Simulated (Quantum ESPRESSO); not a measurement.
Computed results, one entry a study.

## Bands by layer and vacuum level of monolayer Bi2Te3, strain -1 %

The cell holds 5 atoms: 3 Te and 2 Bi. Its edges and angles: a = 4.342 Å, b = 4.342 Å, c = 22.553 Å, α = 90.0°, β = 90.0°, γ = 120.0°. It derives from Bi2Te3. How the cell was made: sheets cut from a layered crystal; 1 sheet; biaxial strain (%): -1.; then relaxed. Regions: L1, 1 atom (1 Te); L2, 1 atom (1 Bi); L3, 1 atom (1 Te); rest, 2 atoms (1 Bi and 1 Te). Vacuum lies along c.

```xyz
5
Lattice="4.3421 0.0000 0.0000 -2.1711 3.7604 0.0000 0.0000 0.0000 22.5531" Properties=species:S:1:pos:R:3
Te    0.0000    2.5069   14.9798
Bi    0.0000    0.0000   13.2684
Te    2.1711    1.2535   11.2765
Bi    0.0000    2.5069    9.2846
Te    0.0000    0.0000    7.5733
```

| Quantity | Value |
| --- | --- |
| method | DFT, PBEsol, plane waves, norm-conserving PseudoDojo pseudopotentials, scalar-relativistic |
| program | Quantum ESPRESSO 7.5 |
| settings of one run | cutoff 1088.5 eV, 6×6×1 k-mesh, fd occupations, smearing width 0.02 eV, dojo-sr-pbesol-0.4.1-standard, 50 bands, spectral half width 0.05 eV, supercell matrix ([1, 0, 0], [0, 1, 0], [0, 0, 1]), weights of the smooth orbitals' plane-wave coefficients, renormalised |
| notes | Spin–orbit coupling is left out, which matters for the heavy atoms here. The affinity uses the Kohn–Sham gap, which is too small, so the true affinity is lower and the true ionisation potential usually higher. |
| ionisation potential | 5.43 eV |
| electron affinity (Kohn–Sham) | 4.51 eV |

The valence top of monolayer Bi2Te3, strain -1 % lies 5.43 eV below the vacuum and the lowest empty level 4.51 eV. The gap on the path is indirect, from a point between K and Γ to Γ.

Measured cost of this study's runs, whether or not they are used above (Bi2Te3, 5 atoms, cutoff 1088.5 eV), on shared hosts:

| program | run | level | k-mesh | hardware | wall time |
| --- | --- | --- | --- | --- | --- |
| Quantum ESPRESSO's pw.x | relaxation of atoms | PBEsol+D3(BJ) | 6×6×1 | 4 MPI ranks of Intel Xeon at 2.70GHz | 18 min |
| Quantum ESPRESSO's pw.x | SCF | PBEsol | 6×6×1 | 4 MPI ranks of Intel Xeon at 2.70GHz | 2.5 min |
| Quantum ESPRESSO's pp.x and average.x | post-processing | PBEsol | 6×6×1 | 1 thread of Intel Xeon at 2.70GHz | 4 s |
| Quantum ESPRESSO's pw.x | bands at fixed density | PBEsol | – | 4 MPI ranks of Intel Xeon at 2.70GHz | 5.1 min |

Each time is that of one step. Some steps read the files of earlier runs, which need not all be listed here.

[Logs are printed without paths, hosts, clocks, repeated set-up lines and the standing remarks that a program may print on its own settings, such as how far it seeks lower states.]

[Hosts, paths, dates, database ids (printed as entryN), source tags and the programs' standing remarks are cut or masked in the printed files.]

[Maps of the electrostatic potential energy from the unnamed code leave out the sawtooth potential of an applied field or a dipole correction, so their vacuum need not be flat; work functions include it.]
